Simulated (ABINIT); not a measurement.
## Converging GW for SnS2 (I-42d) in ABINIT

What does each rung of G0W0 on SnS2 (I-42d) cost, and what does it buy?

Main program and level: ABINIT 10.8.3; PBEsol and many-body steps on it, plane waves.

Most raw output is cut from this account.

### Step 1. Set-up

The structure is tetragonal, space group I-42d (No. 122). Conventional cell: a = 5.926 Å, b = 5.926 Å, c = 9.822 Å, α = 90.00°, β = 90.00°, γ = 90.00°. Nearest to Sn lie 4 S at 2.41 Å. S has 2 Sn at 2.41 Å nearest. Farther neighbours and most contacts between anions are not listed.

The cell and positions are those that the Materials Project relaxed with its own functionals (PBE, PBE+U or r2SCAN), kept fixed. This is not the form that SnS2 usually takes at ambient conditions.

### Step 2. Empty states on the mesh, 2×2×2 mesh, 715 bands

This step: ABINIT 10.8.3; DFT, PBEsol, plane waves, norm-conserving pseudopotentials.

The sums over transitions need many empty states on a uniform mesh; this step solves for them.

File run.abi:

```
acell 3*1.0 Angstrom
rprim 
  -2.963248524800 2.963248524800 4.911119357700
  2.963248524800 -2.963248524800 4.911119357700
  2.963248524800 2.963248524800 -4.911119357700
ntypat 2
znucl 50 16
natom 6
typat 1 1 2 2 2 2
xred 
  0.750000000000 0.250000000000 0.500000000000
  0.000000000000 0.000000000000 0.000000000000
  0.875000000000 0.880262000000 0.505262000000
  0.119738000000 0.625000000000 0.994738000000
  0.375000000000 0.369738000000 0.494738000000
  0.630262000000 0.125000000000 0.005262000000
pp_dirpath "pseudos"
pseudos "Sn.upf, S.upf"
ecut 38
ngkpt 2 2 2
nshiftk 1
shiftk 0 0 0
kptopt 1
chksymbreak 0
iscf -2
irdden 1
istwfk *1
nband 715
nbdbuf 64
tolwfr 1e-09
nstep 60
prtvol 0
indata_prefix "in"
outdata_prefix "out"
tmpdata_prefix "tmp"
```

Run with:

```sh
OMP_NUM_THREADS=1 mpirun -n 4 abinit run.abi > log
```

Elapsed: 20 min, on 4 MPI ranks of Arm Neoverse V1, shared host; peak memory 1.4 GiB.

This step gave:

```yaml
gap: 1.853 eV
k_of_the_valence_top: 0, 0, 0
k_of_the_conduction_bottom: 0, 0, 0
least_direct_gap: 1.853 eV
k_points_computed: 4
lowest_point_of_the_top_converged_band_above_the_valence_top: 127.2130 eV
```

On this mesh the gap is 1.853 eV.

The density comes from a self-consistent run that is not shown.

### Step 3. Screening, 2×2×2 mesh, 111 bands, screening to 50.3 eV

The RPA dielectric matrix is built and inverted for each q.

This step: RPA screening on PBEsol, plane waves, norm-conserving pseudopotentials.

Changes to run.abi since step 2:

```diff
@@ -24,10 +24,11 @@
 chksymbreak 0
-iscf -2
-irdden 1
 istwfk *1
-nband 715
-nbdbuf 64
-tolwfr 1e-09
-nstep 60
-prtvol 0
+occopt 1
+irdwfk 1
+optdriver 3
+nband 111
+ecuteps 1.85
+inclvkb 2
+awtr 1
+symchi 1
 indata_prefix "in"
```

It took 2.3 min on 4 MPI ranks; peak memory 5.7 GiB.

Numbers from this step:

```
ε∞ with local fields, on this mesh, along the program's q direction : 6.111
the same without local fields                                       : 7.771
plasma frequency                                                    : 23.31 eV
plane waves in the screening matrix                                 : 145
```

Local fields lower ε∞ by 21 %. On a Γ-centred mesh this coarse the value itself is usually too large, while a short band sum pulls it down.

### Step 4. 111 bands, 50.3 eV

The self-energy is evaluated for the states that the input lists, and the levels follow from it, in one-shot runs by the linearised quasiparticle equation.

This step: G0W0 on PBEsol, plane waves, norm-conserving pseudopotentials.

Changes to run.abi since step 3:

```diff
@@ -27,8 +27,21 @@
 irdwfk 1
-optdriver 3
+optdriver 4
 nband 111
+gwcalctyp 0
+ecutsigx 38
+symsigma 1
+nkptgw 4
+kptgw 
+  0.0000000000 0.0000000000 0.0000000000
+  0.5000000000 0.0000000000 0.0000000000
+  0.5000000000 0.5000000000 0.0000000000
+  0.5000000000 0.5000000000 0.5000000000
+bdgw 
+  32 36
+  33 36
+  33 36
+  33 36
 ecuteps 1.85
-inclvkb 2
-awtr 1
-symchi 1
+irdscr 1
+ppmodel 1
 indata_prefix "in"
```

Run time: 61 s. Hardware: 4 MPI ranks; peak memory 6.8 GiB.

This step gave:

- G0W0 gap on the mesh: 3.068 eV
- starting gap on the mesh: 1.853 eV
- k of the valence top: 0, 0, 0
- k of the conduction bottom: 0, 0, 0
- Z at the valence top: 0.781
- Z at the conduction bottom: 0.806
- least direct G0W0 gap on the computed points: 3.068 eV

The gap on the mesh goes from 1.85 eV to 3.07 eV, a correction of +1.22 eV.

### Step 5. Screening, 2×2×2 mesh, 156 bands, screening to 68.6 eV

This step: RPA screening on PBEsol, plane waves, norm-conserving pseudopotentials.

Changes to run.abi since step 4:

```diff
@@ -27,21 +27,8 @@
 irdwfk 1
-optdriver 4
-nband 111
-gwcalctyp 0
-ecutsigx 38
-symsigma 1
-nkptgw 4
-kptgw 
-  0.0000000000 0.0000000000 0.0000000000
-  0.5000000000 0.0000000000 0.0000000000
-  0.5000000000 0.5000000000 0.0000000000
-  0.5000000000 0.5000000000 0.5000000000
-bdgw 
-  32 36
-  33 36
-  33 36
-  33 36
-ecuteps 1.85
-irdscr 1
-ppmodel 1
+optdriver 3
+nband 156
+ecuteps 2.52
+inclvkb 2
+awtr 1
+symchi 1
 indata_prefix "in"
```

The job ended after 3 min (4 MPI ranks; peak memory 6.8 GiB; 12 min of CPU time).

Numbers from this step:

- ε∞ with local fields, on this mesh, along the program's q direction: 6.069
- the same without local fields: 7.789
- plasma frequency: 23.31 eV
- plane waves in the screening matrix: 223

### Step 6. 156 bands, 68.6 eV

This step: G0W0 on PBEsol, plane waves, norm-conserving pseudopotentials.

Changes to run.abi since step 5:

```diff
@@ -27,8 +27,21 @@
 irdwfk 1
-optdriver 3
+optdriver 4
 nband 156
+gwcalctyp 0
+ecutsigx 38
+symsigma 1
+nkptgw 4
+kptgw 
+  0.0000000000 0.0000000000 0.0000000000
+  0.5000000000 0.0000000000 0.0000000000
+  0.5000000000 0.5000000000 0.0000000000
+  0.5000000000 0.5000000000 0.5000000000
+bdgw 
+  32 36
+  33 36
+  33 36
+  33 36
 ecuteps 2.52
-inclvkb 2
-awtr 1
-symchi 1
+irdscr 1
+ppmodel 1
 indata_prefix "in"
```

Run time: 77 s. Hardware: 4 MPI ranks; peak memory 6.9 GiB; 5.1 min of CPU time.

This step gave:

```yaml
g0w0_gap_on_the_mesh: 3.057 eV
starting_gap_on_the_mesh: 1.853 eV
k_of_the_valence_top: 0, 0, 0
k_of_the_conduction_bottom: 0, 0, 0
z_at_the_valence_top: 0.777
z_at_the_conduction_bottom: 0.802
least_direct_g0w0_gap_on_the_computed_points: 3.057 eV
```

Against G0W0 in ABINIT (2×2×2 mesh, 111 bands, screening to 50.3 eV, Godby-Needs plasmon pole), the gap moves by −0.011 eV.

### Step 7. Screening, 2×2×2 mesh, 220 bands, screening to 90.6 eV

This step: RPA screening on PBEsol, plane waves, norm-conserving pseudopotentials.

Changes to run.abi since step 6:

```diff
@@ -27,21 +27,8 @@
 irdwfk 1
-optdriver 4
-nband 156
-gwcalctyp 0
-ecutsigx 38
-symsigma 1
-nkptgw 4
-kptgw 
-  0.0000000000 0.0000000000 0.0000000000
-  0.5000000000 0.0000000000 0.0000000000
-  0.5000000000 0.5000000000 0.0000000000
-  0.5000000000 0.5000000000 0.5000000000
-bdgw 
-  32 36
-  33 36
-  33 36
-  33 36
-ecuteps 2.52
-irdscr 1
-ppmodel 1
+optdriver 3
+nband 220
+ecuteps 3.33
+inclvkb 2
+awtr 1
+symchi 1
 indata_prefix "in"
```

Elapsed: 4.7 min, on 4 MPI ranks; peak memory 8.3 GiB.

This step gave:

```yaml
eps_infinity_with_local_fields_on_this_mesh_along_the_program_s_q_direction: 6.046
the_same_without_local_fields: 7.8
plasma_frequency: 23.31 eV
plane_waves_in_the_screening_matrix: 331
```

### Step 8. 220 bands, 90.6 eV

This step: G0W0 on PBEsol, plane waves, norm-conserving pseudopotentials.

Changes to run.abi since step 7:

```diff
@@ -27,8 +27,21 @@
 irdwfk 1
-optdriver 3
+optdriver 4
 nband 220
+gwcalctyp 0
+ecutsigx 38
+symsigma 1
+nkptgw 4
+kptgw 
+  0.0000000000 0.0000000000 0.0000000000
+  0.5000000000 0.0000000000 0.0000000000
+  0.5000000000 0.5000000000 0.0000000000
+  0.5000000000 0.5000000000 0.5000000000
+bdgw 
+  32 36
+  33 36
+  33 36
+  33 36
 ecuteps 3.33
-inclvkb 2
-awtr 1
-symchi 1
+irdscr 1
+ppmodel 1
 indata_prefix "in"
```

The job ended after 89 s (4 MPI ranks; peak memory 7 GiB).

This step gave:

* G0W0 gap on the mesh: 3.076 eV
* starting gap on the mesh: 1.853 eV
* k of the valence top: 0, 0, 0
* k of the conduction bottom: 0, 0, 0
* least direct G0W0 gap on the computed points: 3.076 eV

Against G0W0 in ABINIT (2×2×2 mesh, 156 bands, screening to 68.6 eV, Godby-Needs plasmon pole), the gap moves by +0.019 eV.

### Step 9. Screening, 2×2×2 mesh, 320 bands, screening to 120.8 eV

This step: RPA screening on PBEsol, plane waves, norm-conserving pseudopotentials.

Changes to run.abi since step 8:

```diff
@@ -27,21 +27,8 @@
 irdwfk 1
-optdriver 4
-nband 220
-gwcalctyp 0
-ecutsigx 38
-symsigma 1
-nkptgw 4
-kptgw 
-  0.0000000000 0.0000000000 0.0000000000
-  0.5000000000 0.0000000000 0.0000000000
-  0.5000000000 0.5000000000 0.0000000000
-  0.5000000000 0.5000000000 0.5000000000
-bdgw 
-  32 36
-  33 36
-  33 36
-  33 36
-ecuteps 3.33
-irdscr 1
-ppmodel 1
+optdriver 3
+nband 320
+ecuteps 4.44
+inclvkb 2
+awtr 1
+symchi 1
 indata_prefix "in"
```

Elapsed: 8 min, on 4 MPI ranks; peak memory 11 GiB; 32 min of CPU time.

This step gave:

| Quantity | Value |
| --- | --- |
| ε∞ with local fields, on this mesh, along the program's q direction | 6.036 |
| the same without local fields | 7.807 |
| plasma frequency | 23.31 eV |
| plane waves in the screening matrix | 517 |

### Step 10. 320 bands, 120.8 eV

This step: G0W0 on PBEsol, plane waves, norm-conserving pseudopotentials.

Changes to run.abi since step 9:

```diff
@@ -27,8 +27,21 @@
 irdwfk 1
-optdriver 3
+optdriver 4
 nband 320
+gwcalctyp 0
+ecutsigx 38
+symsigma 1
+nkptgw 4
+kptgw 
+  0.0000000000 0.0000000000 0.0000000000
+  0.5000000000 0.0000000000 0.0000000000
+  0.5000000000 0.5000000000 0.0000000000
+  0.5000000000 0.5000000000 0.5000000000
+bdgw 
+  32 36
+  33 36
+  33 36
+  33 36
 ecuteps 4.44
-inclvkb 2
-awtr 1
-symchi 1
+irdscr 1
+ppmodel 1
 indata_prefix "in"
```

Wall time 2.6 min (4 MPI ranks); peak memory 8.7 GiB.

Numbers from this step:

| Quantity | Value |
| --- | --- |
| G0W0 gap on the mesh | 3.084 eV |
| starting gap on the mesh | 1.853 eV |
| k of the valence top | 0, 0, 0 |
| k of the conduction bottom | 0, 0, 0 |
| least direct G0W0 gap on the computed points | 3.084 eV |

Against G0W0 in ABINIT (2×2×2 mesh, 220 bands, screening to 90.6 eV, Godby-Needs plasmon pole), the gap moves by +0.008 eV.

### Step 11. Screening, 2×2×2 mesh, 459 bands, screening to 157 eV

This step: RPA screening on PBEsol, plane waves, norm-conserving pseudopotentials.

Changes to run.abi since step 10:

```diff
@@ -27,21 +27,8 @@
 irdwfk 1
-optdriver 4
-nband 320
-gwcalctyp 0
-ecutsigx 38
-symsigma 1
-nkptgw 4
-kptgw 
-  0.0000000000 0.0000000000 0.0000000000
-  0.5000000000 0.0000000000 0.0000000000
-  0.5000000000 0.5000000000 0.0000000000
-  0.5000000000 0.5000000000 0.5000000000
-bdgw 
-  32 36
-  33 36
-  33 36
-  33 36
-ecuteps 4.44
-irdscr 1
-ppmodel 1
+optdriver 3
+nband 459
+ecuteps 5.77
+inclvkb 2
+awtr 1
+symchi 1
 indata_prefix "in"
```

Elapsed: 13 min, on 4 MPI ranks; peak memory 14 GiB; 51 min of CPU time.

This step gave:

- ε∞ with local fields, on this mesh, along the program's q direction: 6.033
- the same without local fields: 7.810
- plasma frequency: 23.31 eV
- plane waves in the screening matrix: 767

### Step 12. 459 bands, 157 eV

This step: G0W0 on PBEsol, plane waves, norm-conserving pseudopotentials.

Changes to run.abi since step 11:

```diff
@@ -27,8 +27,21 @@
 irdwfk 1
-optdriver 3
+optdriver 4
 nband 459
+gwcalctyp 0
+ecutsigx 38
+symsigma 1
+nkptgw 4
+kptgw 
+  0.0000000000 0.0000000000 0.0000000000
+  0.5000000000 0.0000000000 0.0000000000
+  0.5000000000 0.5000000000 0.0000000000
+  0.5000000000 0.5000000000 0.5000000000
+bdgw 
+  32 36
+  33 36
+  33 36
+  33 36
 ecuteps 5.77
-inclvkb 2
-awtr 1
-symchi 1
+irdscr 1
+ppmodel 1
 indata_prefix "in"
```

Run time: 5.7 min. Hardware: 4 MPI ranks; peak memory 12 GiB; 23 min of CPU time.

Numbers from this step:

- G0W0 gap on the mesh: 3.094 eV
- starting gap on the mesh: 1.853 eV
- k of the valence top: 0, 0, 0
- k of the conduction bottom: 0, 0, 0
- least direct G0W0 gap on the computed points: 3.094 eV

Against G0W0 in ABINIT (2×2×2 mesh, 320 bands, screening to 120.8 eV, Godby-Needs plasmon pole), the gap moves by +0.010 eV.

### Step 13. The runs together

Times are wall times on 4 MPI ranks of Arm Neoverse V1, shared host, good to a factor of about two. A run's time includes the screening step that it read.

| run | mesh | bands | screening cutoff (eV) | DFT gap (eV) | gap on the mesh (eV) | direct (eV) | ε∞ used | time |
| --- | --- | --- | --- | --- | --- | --- | --- | --- |
| 111 bands, 50.3 eV | 2×2×2 | 111 | 50.3 | 1.853 | 3.068 | 3.068 | 6.11 | 3.3 min |
| 156 bands, 68.6 eV | 2×2×2 | 156 | 68.6 | 1.853 | 3.057 | 3.057 | 6.07 | 4.3 min |
| 220 bands, 90.6 eV | 2×2×2 | 220 | 90.6 | 1.853 | 3.076 | 3.076 | 6.05 | 6.2 min |
| 320 bands, 120.8 eV | 2×2×2 | 320 | 120.8 | 1.853 | 3.084 | 3.084 | 6.04 | 11 min |
| 459 bands, 157 eV | 2×2×2 | 459 | 157 | 1.853 | 3.094 | 3.094 | 6.03 | 19 min |

### Step 14. Summary of results

| Item | Value |
| --- | --- |
| 111 bands, 50.3 eV | 3.068 eV |
| 156 bands, 68.6 eV | 3.057 eV |
| 220 bands, 90.6 eV | 3.076 eV |
| 320 bands, 120.8 eV | 3.084 eV |
| 459 bands, 157 eV | 3.094 eV |
| known limits | not at the basis limit; no spin-orbit coupling; coarse k mesh |

**Reading.** From the first rung to the last the gap moves by +0.03 eV for 5.7 times the time. The 2×2×2 mesh is coarse for this cell, which bears on the long-range parts of exchange and screening. The many-body steps are scalar-relativistic: spin-orbit coupling is not in them.

[Paths, hosts, dates, memory and timing lines, banners, echoed tables and standing remarks are left out of the program output.]

[Logs are printed without paths, hosts, clocks, repeated set-up lines and the standing remarks that a program may print on its own settings, such as how far it seeks lower states.]

[Runs of the session that timed out or met a known fault of the program may be left out.]

[Hosts, paths, dates, database ids (printed as entryN), source tags and the programs' standing remarks are cut or masked in the printed files.]

[G0W0 gaps are taken among the corrected bands and points alone; a level outside them can change the order at an edge.]

[Where the unnamed code stands beside ABINIT at settings called matched, ABINIT's density can come from a denser mesh and the files from another edition; pairs whose starting gaps differed by over 0.03 eV were left out, so agreement reads better than it is.]
